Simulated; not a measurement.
# Angle-resolved view of monolayer CaHI, part 2 of 4

Aim: the bands that angle-resolved photoemission would see on monolayer CaHI, and the vacuum level.

DFT, PBEsol, plane-wave PAW, default files, scalar-relativistic (the session's first sound run).

So far, gap on the k-mesh (eV): step 3 (relaxing the atoms) 3.74.

### 4. Bands by layer

The main run: bands along the zone's path, the projected DOS and the planar potential.

Contents of input.yaml:

```yaml
crystal:
  lattice:
    - [3.9178662575, 0.0, 0.0]
    - [0.0, 3.9178662575, 0.0]
    - [0.0, 0.0, 20.81165]
  atoms:
    - { symbol: I, position: [0.5, 0.0, 0.6315137846] }
    - { symbol: Ca, position: [0.0, 0.5, 0.5568019198] }
    - { symbol: H, position: [0.5, 0.5, 0.5] }
    - { symbol: H, position: [0.0, 0.0, 0.5] }
    - { symbol: Ca, position: [0.5, 0.0, 0.4431980802] }
    - { symbol: I, position: [0.0, 0.5, 0.3684862154] }
kpoints:
  mp_grid: { grid: [8, 8, 1] }
scf:
  occupations: { method: fermi_dirac, width: 0.02 }
  n_extra_bands: 8
hamiltonian:
  xc: pbesol
  pseudopotentials: { kind: paw }
output:
  forces: true
  write_potential: true
  volumetric_format: []
  efg: { contact_densities: true }
  dos:
    projected: true
    de: 0.05
    e_range: [-30, 12]
    method: { smearing: { sigma: 0.12, scheme: gaussian } }
  eigenstates:
    kpoints:
      - [0.5, 0.5, 0.0]
      - [0.475, 0.475, 0.0]
      - [0.45, 0.45, 0.0]
      - [0.425, 0.425, 0.0]
      - [0.4, 0.4, 0.0]
      - [0.375, 0.375, 0.0]
      # [... 40 more points ...]
      - [0.5, 0.42857143, 0.0]
      - [0.5, 0.46428571, 0.0]
    e_range: [-8.0, 6.0]
    unfold:
      supercell_matrix: [[1, 0, 0], [0, 1, 0], [0, 0, 1]]
      layers:
        axis: 3
        edges: [0.168175, 0.447372, 0.465631, 0.534369, 0.552628, 0.831825]
```

Started as:

```sh
$ dft run input.yaml --threads 2 --pin off --max-ram 4096MiB --backend cpu --events-out ev --progress --plain --runs-dir out
```

Numbers of over 12 decimals in the logs are rounded to 6 here.

What it wrote:

```text
[...]
I: output.efg is read without spin–orbit coupling, which moves field gradients at and beside such atoms by some per cent and up to a factor of two; PAW files take it under magnetization.noncollinear and magnetization.spin_orbit
[...]
Crystal: 6 atoms, lattice volume = 319.452 Å³
Basis set: ecut = 420 eV, 6285 PW (Γ), exchange–correlation on 54×54×288 points (8 copies of the dense FFT grid, shifted against one another)
Bands: 36, of which v1, the nominal top of the filled ones, is band 28 counted from 1 (27 counted from 0)
Symmetry: 16 space group operations
[...]
k-points: 15 of 64
[...]
SCF iter   1: F=—  HF=-18490.193605 eV  |F-HF|=—  |Δ(HF+E_count)|=         —  Δρ=3.01e-3  dr2=2.96e-2  ethr=1.77e-3  ⟨swp⟩=18.6  Hψ=4263  notcnv=0
[...]
SCF iter   7: F=-18490.188998 eV  HF=-18490.188998 eV  |F-HF|=8.18e-9  |Δ(HF+E_count)|=   1.90e-7  Δρ=9.33e-7  dr2=3.29e-9  ethr=1.79e-10  ⟨swp⟩=19.4  Hψ=4329  notcnv=0
SCF 1 converged in 7 iterations: F = -18490.188998 eV  dr2 = 3.29e-9
[...]
NSCF: frozen V_eff on 48 k-points
WARN: The input density's exchange-correlation potential varies sharply where the density is thin. Do not read a vacuum level from v_tot or v_xc, or from such a field of the output density. On a cell that repeats whose density bears no net charge and no dipole along the vacuum's axis use v_es (v_loc + v_h of the components); under efield.dipole_correction with no amplitude use v_es + v_field, which holds any external [...]
SCF converged after 7 iterations
Free energy (F): -18490.188998 eV
[...]
Internal energy: -18490.188998 eV  (E = F + TS)
E sigma→0 (E₀):  -18490.188998 eV
Fermi energy:    0.548305 eV
[...]
--- Forces (eV/Å), atoms counted from 1 ---
  atom   1  I      0.00000000     0.00000000     0.08963045
  atom   2  Ca     0.00000000     0.00000000     0.04151231
  atom   3  H      0.00000000     0.00000000     0.00000000
  atom   4  H      0.00000000     0.00000000     0.00000000
  atom   5  Ca     0.00000000     0.00000000    -0.04151231
  atom   6  I     -0.00000000     0.00000000    -0.08963045
  max |Σ_I F_I| component: 0.00e0 eV/Å
--- PAW observables at the nuclei: V_zz in 10²¹ V/m², potentials from the cell's mean, atoms counted from 1 ---
  atom   1  I  V_zz =    -0.839316   η = 0.0000   by run symmetry: allowed
            electrostatic potential = -8879.950395 V   contact ρ = 1601673.561598 e/Å³
  atom   2  Ca V_zz =    +1.399571   η = 0.0000   by run symmetry: allowed
            electrostatic potential = -2206.397149 V   contact ρ = 41138.084650 e/Å³
  atom   3  H  V_zz =    -0.065799   η = 0.0000   by run symmetry: allowed
            electrostatic potential = -35.845221 V   contact ρ = 2.761589 e/Å³
  atom   4  H  V_zz =    -0.065799   η = 0.0000   by run symmetry: allowed
            electrostatic potential = -35.845221 V   contact ρ = 2.761589 e/Å³
  atom   5  Ca V_zz =    +1.399571   η = 0.0000   by run symmetry: allowed
            electrostatic potential = -2206.397149 V   contact ρ = 41138.084650 e/Å³
  atom   6  I  V_zz =    -0.839316   η = 0.0000   by run symmetry: allowed
            electrostatic potential = -8879.950395 V   contact ρ = 1601673.561598 e/Å³
--- Band table (eV; the first three rows and the last of 15) ---
  k-point 0: bands = [... 24 lower, -1.5221, -1.5221, -1.4931, -1.4931, 2.3995, 3.0200, 3.6423, 3.6423, ... 4 higher]
  k-point 1: bands = [... 24 lower, -1.7520, -1.4996, -1.4658, -1.4632, 2.6610, 2.9427, 3.4150, 3.4915, ... 4 higher]
  k-point 2: bands = [... 24 lower, -1.9997, -1.4979, -1.4437, -1.4038, 2.7926, 2.9493, 3.3054, 3.6358, ... 4 higher]
  k-point 14: bands = [... 24 lower, -2.6374, -2.6374, -2.4270, -2.4270, 2.5645, 2.5645, 4.0230, 4.0230, ... 4 higher]
```

It took 19 s on 2 threads of Arm Neoverse V2, shared host; peak memory 0.69 GiB.

Numbers from this step:

| Property | Result |
| --- | --- |
| free energy | -18490.1890 eV |
| Fermi energy | 0.5483 eV |
| zero of energy | valence-band maximum |
| share of occupied states in no projected shell | 0.0192 of the occupied states in the window |
| ionisation potential, upper face | 6.444 eV |
| ionisation potential, lower face | 6.444 eV |

A(k,E), total over k along the path and E. Zero: valence-band maximum.

Ten even steps from '0' (0.0 eV⁻¹) to '9' (8.6 eV⁻¹), each cell a mean:
```
000465224433334554322343232000
432101322234342101333100000334
001222355444544343222434443000
013333222332212344433433234310
320000000001211000000000000013
000000000000000000000000000000
000000000000000000000000000000
000000000000000000000000000000
000000000000000000000000000000
000000000000000000000000000000
000000000000000000000000000000
000001122358997555654441000000
011211223663233222223435533310
653343475210001311100000231266
012367521121112243223344345410
777520000000000001100000001687
000011100000000000121122432000
000000122000000011212210000000
000000000012121100000000000000
000000000000000000000000000000
000000000000000000000000000000
000000000000000000000000000000
```
Columns: k along the path (Å⁻¹) from 0 to 2.74; rows upwards: E (eV) from -5.81 to 6.12.

A(k,E), top over k along the path and E. Zero: valence-band maximum.

Ten even steps from '0' (0.0 eV⁻¹) to '9' (4.0 eV⁻¹), each cell a mean:
```
000343123322223333212332121000
321001211233232101222000000223
001111233222322221111222222000
012222111221111222322222122210
210000000001110000000000000012
000000000000000000000000000000
000000000000000000000000000000
000000000000000000000000000000
000000000000000000000000000000
000000000000000000000000000000
000000000000000000000000000000
000001111348996555554441000000
011111113651113110112225422200
332222475100001311100000231133
001367411111111232222222224300
777520000000000001100000001587
000000000000000000011012322000
000000000000000000111210000000
000000000000000000000000000000
000000000000000000000000000000
000000000000000000000000000000
000000000000000000000000000000
```
Columns: k along the path (Å⁻¹) from 0 to 2.74; rows upwards: E (eV) from -5.81 to 6.12.

A(k,E), middle over k along the path and E. Zero: valence-band maximum.

Ten even steps from '_' (0.00 eV⁻¹) to '@' (2.33 eV⁻¹), each cell a mean:
```
______::----::................::::::::__........__..________
::::..______..::::....::..::..____..::::::..__________::::::
____........::----==++++**++++====--::::--==--====--::______
__..--======--::----::......::::------::::--::--::--==--..__
--..____________________________________________________..--
____________________________________________________________
____________________________________________________________
____________________________________________________________
____________________________________________________________
____________________________________________________________
____________________________________________________________
__________......::--::....::::::::......____________________
__....::::--==::....--==++==::------==----------------::..__
@@%%++++==..__..::::..______..::____________________..--%%@@
__..::::........________________..____::--====++========..__
....::::..____________________________________________......
________..--::________________________....__..::::....______
____________..====..__________..------..::....______________
__________________..----------::____________________________
____________________________________________________________
____________________________________________________________
____________________________________________________________
```
Columns: k along the path (Å⁻¹) from 0 to 2.74; rows upwards: E (eV) from -5.81 to 6.12.

Peaks of A(k,E) at the labelled points: for each region the eleven nearest the zero at most, each over 6 % of that point's highest, and the highest may be left out; weight and spread sum the levels within three half widths or 0.3 eV, so near peaks share levels. Peaks of the spectral function, the first 40 of 63 rows:

```csv
point,weight on,E (eV),A (1/eV),weight near the peak,rms spread of levels (eV)
M,total,-2.31,18.18,4,0.032
M,total,-1.29,13.35,4,0.105
M,total,-1.09,13.38,4,0.105
M,total,3.91,12.69,2,0
M,total,5.37,12.65,2,0
M,top,-2.31,8.564,1.869,0.032
M,top,-1.29,1.618,1.079,0.082
M,top,-1.09,5.621,1.079,0.082
M,top,3.91,4.29,0.676,0
M,top,5.37,4.434,0.701,0
M,middle,-2.35,0.921,0.151,0.019
M,middle,-1.29,8.846,1.516,0.056
M,middle,-1.09,1.229,1.516,0.056
M,middle,3.91,3.198,0.505,0
M,middle,5.37,2.165,0.343,0
Γ,total,-3.89,6.201,1,0
Γ,total,-1.83,6.242,1,0
Γ,total,-0.75,6.609,1,0
Γ,total,-0.17,25.06,5,0.038
Γ,total,3.75,6.27,1,0
Γ,total,4.37,6.397,1,0
Γ,total,4.99,17.39,4,0.092
Γ,total,5.21,7.436,4,0.092
Γ,total,5.81,6.891,2,0.086
Γ,total,5.97,6.904,2,0.086
Γ,top,-3.89,1.035,0.166,0
Γ,top,-1.83,2.803,0.45,0
Γ,top,-0.75,0.729,0.096,0
Γ,top,-0.17,12.06,2.329,0.036
Γ,top,3.75,2.314,0.37,0
Γ,top,4.37,1.957,0.306,0
Γ,top,5.01,4.813,1.277,0.096
Γ,top,5.21,3.153,1.277,0.096
Γ,top,5.81,2.088,0.616,0.086
Γ,top,5.97,2.171,0.616,0.086
Γ,middle,-3.89,3.196,0.516,0
Γ,middle,-0.75,4.101,0.644,0
Γ,middle,-0.25,1.573,0.261,0.025
Γ,middle,3.75,0.449,0.069,0
Γ,middle,4.37,1.443,0.225,0
```

The DOS has structure finer than the step of the table below, so its rows give means over 1 eV, whole bins alone (the curve runs from -21.9 to 5.62 eV). Peaks (eV: height): total -19.9: 41.8, -11.1: 8.04, -1.5: 8.65, 4.3: 9.59; I 5p -1.5: 6.96, -0.6: 5.57, -0.1: 5.57; I 5s -11.1: 7.75; H 1s -3.2: 0.830, -1.8: 1.28, -0.8: 2.41; Ca 4s -11.3: 0.397, -3.2: 0.648, -2.8: 0.482, 4.1: 0.851.

* holds the states left over by the projection beside any projected weight of its own. DOS against E, zero at the valence-band maximum; means over each step; values in states/eV/cell:

```csv
E (eV),total,I 5p,I 5s,H 1s,Ca 4s,Ca 4p/3d*,Ca 3p
-21,0,0,0,0,0,0,0
-20,12.0,0.0351,0.0114,0.0618,0.0161,0,11.9
-19,0.00495,9.7e-6,0,0,2.7e-6,0,0.00493
-18,0,0,0,0,0,0,0
-17,0,0,0,0,0,0,0
-16,0,0,0,0,0,0,0
-15,0,0,0,0,0,0,0
-14,0,0,0,0,0,0,0
-13,0,0,0,0,0,0,0
-12,0.154,2.2e-4,0.133,4.6e-5,0.0198,7.2e-4,0
-11,3.85,0.0154,3.65,0.00173,0.160,0.0231,0
-10,2.6e-4,0,2.5e-4,0,0,0,0
-9,0,0,0,0,0,0,0
-8,0,0,0,0,0,0,0
-7,0,0,0,0,0,0,0
-6,0,0,0,0,0,0,0
-5,0,0,0,0,0,0,0
-4,0.400,0.0889,0.0191,0.174,0.108,0.00931,0
-3,2.17,1.09,0.0306,0.576,0.418,0.0592,0
-2,4.34,3.39,0.0168,0.660,0.114,0.167,0
-1,5.75,3.99,0.0163,1.36,0.0469,0.334,0
0,3.33,2.70,0.00296,0.477,0.0137,0.142,0
1,0,0,0,0,0,0,0
2,0,0,0,0,0,0,0
3,2.5e-4,0,0,0,0,2.5e-4,0
4,3.48,0.0935,0.00557,0.0168,0.405,2.96,0
5,4.97,0.115,0.0273,0.0314,0.297,4.50,0
```

Simulated valence spectra by photon energy, shown to 13 eV, since a deeper line would dwarf them at some energies; the 100 % can be that line's tail at the edge; this run's widths, added to any smearing of the DOS itself: Gaussian 0.1 eV, Lorentzian 0.05 eV plus 0.08 an eV of depth. Intensity against binding energy, zero at the valence-band maximum; values in % of the maximum within 13 eV:

| binding energy (eV) | 21.2 eV | 40.8 eV | 600 eV | 1486.7 eV | 5950 eV |
| --- | --- | --- | --- | --- | --- |
| -1.0 | 1.13 | 1.20 | 1.57 | 1.35 | 1.28 |
| -0.5 | 2.48 | 2.56 | 2.93 | 2.70 | 2.64 |
| 0.0 | 63.6 | 65.3 | 66.3 | 66.4 | 66.2 |
| 0.5 | 95.4 | 94.9 | 92.9 | 92.8 | 92.6 |
| 1.0 | 53.2 | 50.1 | 46.0 | 45.6 | 45.4 |
| 1.5 | 97.0 | 97.9 | 97.9 | 97.9 | 97.9 |
| 2.0 | 59.2 | 59.9 | 60.2 | 60.1 | 60.0 |
| 2.5 | 32.9 | 33.3 | 34.0 | 33.6 | 33.6 |
| 3.0 | 22.6 | 21.9 | 22.2 | 21.5 | 21.6 |
| 3.5 | 12.6 | 11.6 | 11.9 | 11.1 | 11.5 |
| 4.0 | 3.95 | 3.76 | 4.43 | 3.91 | 4.04 |
| 4.5 | 1.31 | 1.42 | 2.25 | 1.80 | 1.80 |
| 5.0 | 0.745 | 0.915 | 1.85 | 1.38 | 1.38 |
| 5.5 | 0.502 | 0.708 | 1.76 | 1.26 | 1.27 |
| 6.0 | 0.367 | 0.608 | 1.79 | 1.25 | 1.30 |
| 6.5 | 0.282 | 0.562 | 1.91 | 1.33 | 1.43 |
| 7.0 | 0.225 | 0.554 | 2.11 | 1.48 | 1.65 |
| 7.5 | 0.184 | 0.578 | 2.42 | 1.72 | 2.02 |
| 8.0 | 0.153 | 0.641 | 2.89 | 2.11 | 2.59 |
| 8.5 | 0.130 | 0.760 | 3.63 | 2.75 | 3.54 |
| 9.0 | 0.111 | 0.981 | 4.89 | 3.86 | 5.23 |
| 9.5 | 0.0968 | 1.43 | 7.34 | 6.07 | 8.62 |
| 10.0 | - | 2.51 | 13.1 | 11.4 | 16.9 |
| 10.5 | - | 5.79 | 30.5 | 27.5 | 42.0 |
| 11.0 | - | 11.9 | 62.6 | 57.3 | 88.6 |
| 11.5 | - | 8.85 | 46.7 | 42.3 | 64.9 |
| 12.0 | - | 3.80 | 20.1 | 17.4 | 25.8 |
| 12.5 | - | 2.03 | 10.9 | 8.64 | 11.9 |

Maxima picked by a test of local sharpness, so broad peaks and shoulders can be missing; peaks within 0.45 eV of a curve's cut are left out. Valence peaks, by row:

```
photon energy (eV)  binding energy (eV)  height (% of the maximum within 13 eV)  main shell  its share (%)
              21.2                1.457                                   99.03        I 5p          89.12
              21.2               0.6068                                     100        I 5p           84.3
              21.2               0.1568                                   92.09        I 5p           90.1
              40.8                19.91                                   38.91       Ca 3p          98.81
              40.8                11.11                                   12.29        I 5s          93.82
              40.8                1.457                                     100        I 5p          93.48
              40.8               0.6068                                   98.48        I 5p          90.68
              40.8               0.1068                                   93.69        I 5p          95.06
               600                19.91                                   237.1       Ca 3p          99.74
               600                11.11                                   64.87        I 5s          95.63
               600                1.457                                     100        I 5p          97.32
               600               0.6068                                   95.35        I 5p          97.49
               600               0.1068                                   94.01        I 5p          98.62
              1487                19.91                                   98.26       Ca 3p           99.4
              1487                11.11                                   59.42        I 5s          97.45
              1487                1.457                                     100        I 5p          98.26
              1487               0.6068                                   95.21        I 5p          98.59
              1487               0.1068                                   94.26        I 5p          99.31
              5950                19.91                                   22.01       Ca 3p          96.54
              5950                11.11                                   91.84        I 5s          99.12
              5950                1.457                                     100        I 5p          98.16
              5950               0.6068                                   94.98        I 5p          98.72
              5950               0.1068                                   93.97        I 5p           99.5
```

From the valence-band maximum. Table of planar mean, electrostatic potential by z:

```csv
z (Å),"planar mean, electrostatic potential (eV)"
0.0,6.44
0.5,6.44
1.0,6.44
1.5,6.44
2.0,6.44
2.5,6.44
3.0,6.44
3.5,6.44
4.0,6.44
4.5,6.44
5.0,6.42
5.5,6.36
6.0,6.06
6.5,4.77
7.0,0.816
7.5,-0.188
8.0,-1.61
8.5,-2.84
9.0,-4.82
9.5,-3.81
10.0,0.282
10.5,-0.310
11.0,-0.892
11.5,-4.96
12.0,-3.85
12.5,-2.61
13.0,-0.760
13.5,-0.195
14.0,2.33
14.5,5.47
15.0,6.23
15.5,6.40
16.0,6.43
16.5,6.44
17.0,6.44
17.5,6.44
18.0,6.44
18.5,6.44
19.0,6.44
19.5,6.44
20.0,6.44
20.5,6.44
```

Window up to 5.6 eV. Shell moments, by row:

| element | shell | occupied states an atom | centre of occupied part (eV) | rms width of occupied part (eV) | centre up to the window's top (eV) | rms width up to the window's top (eV) |
| --- | --- | --- | --- | --- | --- | --- |
| I | 5s | 1.938 | -10.96 | 1.379 | -10.8 | 2.077 |
| I | 5p | 5.652 | -1.354 | 1.41 | -1.236 | 1.631 |
| Ca | 4s | 0.4482 | -4.799 | 4.027 | -0.5282 | 5.555 |
| Ca | 3p | 5.936 | -19.9 | 0.1084 | -19.9 | 0.1084 |
| Ca | 4p/3d* | 0.3679 | -1.55 | 1.941 | 4.214 | 1.891 |
| H | 1s | 1.655 | -1.897 | 2.716 | -1.792 | 2.822 |

The spectra weight each projected shell by its atomic cross section (Dirac–Hartree–Slater) and angular factor, for linear light with the analyser at 10° from the polarisation. Broadening, on top of any smearing of the DOS itself: a Gaussian of 0.1 eV and a Lorentzian of 0.05 eV plus 0.08 times the binding energy (full widths), Fermi edge at 300 K. Each atom is damped by exp[−depth/(λ cos θ)], θ = 75° from the normal, λ from the universal curve. Curves are cut 10 eV under the photon energy, above any shell that the free atom's threshold puts out of reach, or at the lower edge of the window: 9.7 eV at 21.2 eV, 21.9 eV at 40.8 eV, 21.9 eV at 600 eV, 21.9 eV at 1486.7 eV and 21.9 eV at 5950 eV. A star in tables and legends marks shells that hold the states left over by the projection (1.9 % of the filled ones), a stand-in for orbitals that the files don't project on. Dipole terms alone, which is rough above 3 keV; no background, satellites or final-state effects.

How the area divides among the shells (%):

```csv
shell,21.2 eV,40.8 eV,600 eV,1486.7 eV,5950 eV
I 5s,0.0,5.8,11.5,17.7,36.8
I 5p,84.2,58.9,22.6,37.4,49.6
Ca 3p,0.0,28.8,65.2,44.2,12.7
H 1s,15.6,5.9,0.1,0.0,0.0
```

Cross sections used, in Mb an electron:

| shell | 21.2 eV | 40.8 eV | 600 eV | 1486.7 eV | 5950 eV |
| --- | --- | --- | --- | --- | --- |
| I 5s | - | 0.050 | 0.0044 | 9.6e-4 | 7.1e-5 |
| I 5p | 1.9 | 0.19 | 0.0033 | 7.5e-4 | 3.8e-5 |
| Ca 3p | - | 0.31 | 0.012 | 0.0011 | 1.5e-5 |
| H 1s | 1.9 | 0.29 | 6.2e-5 | 3.0e-6 | 2.7e-8 |

Regions along c: top from 11.5 to 17.3 Å, middle from 9.7 to 11.1 Å. The top region's edge passes close to a layer, so the weights are only a guide.

States with weight above 0.08 nearest the zero at M of the zone, within the window kept, -3.9 to 6.1 eV (levels that the program groups as degenerate share a row):

```csv
E (eV),"weight, total","weight, top","weight, middle"
-2.35,2.00,0.90,0.14
-2.29,2.00,0.97,0.01
-1.29,2.00,0.20,1.40
-1.08,2.00,0.88,0.12
3.91,2.00,0.68,0.51
5.37,2.00,0.70,0.34
```

States with weight above 0.08 nearest the zero at Γ of the zone, within the window kept, -3.9 to 6.1 eV (levels that the program groups as degenerate share a row):

```csv
E (eV),"weight, total","weight, top","weight, middle"
-3.88,1.00,0.17,0.52
-1.83,1.00,0.45,0.04
-0.74,1.00,0.10,0.64
-0.25,1.00,0.37,0.24
-0.18,2.00,0.98,0.01
-0.15,2.00,0.98,0.01
3.74,1.00,0.37,0.07
4.37,1.00,0.31,0.23
4.99,2.00,0.36,0.96
5.03,1.00,0.47,0.03
```

States with weight above 0.08 nearest the zero at X of the zone, within the window kept, -3.9 to 6.1 eV (levels that the program groups as degenerate share a row):

```
E (eV)  weight, total  weight, top  weight, middle
 -3.19           2.00         0.74            0.40
 -1.78           2.00         0.62            0.60
 -0.54           2.00         0.69            0.52
  0.00           2.00         0.97            0.02
  4.29           2.00         0.62            0.43
  5.02           2.00         0.51            0.60
  5.70           2.00         0.78            0.20
```

The largest force component on a free atom is 0.090 eV/Å. The relaxation held a dispersion term that this run leaves out, so the two needn't agree; the term doesn't enter the levels.

(Part 2 of 4 ends here.)

[Logs are printed without paths, hosts, clocks, repeated set-up lines and the standing remarks that a program may print on its own settings, such as how far it seeks lower states.]

[Hosts, paths, dates, database ids (printed as entryN), source tags and the programs' standing remarks are cut or masked in the printed files.]

[Maps of the electrostatic potential energy from the program leave out the sawtooth potential of an applied field or a dipole correction, so their vacuum need not be flat; work functions include it.]
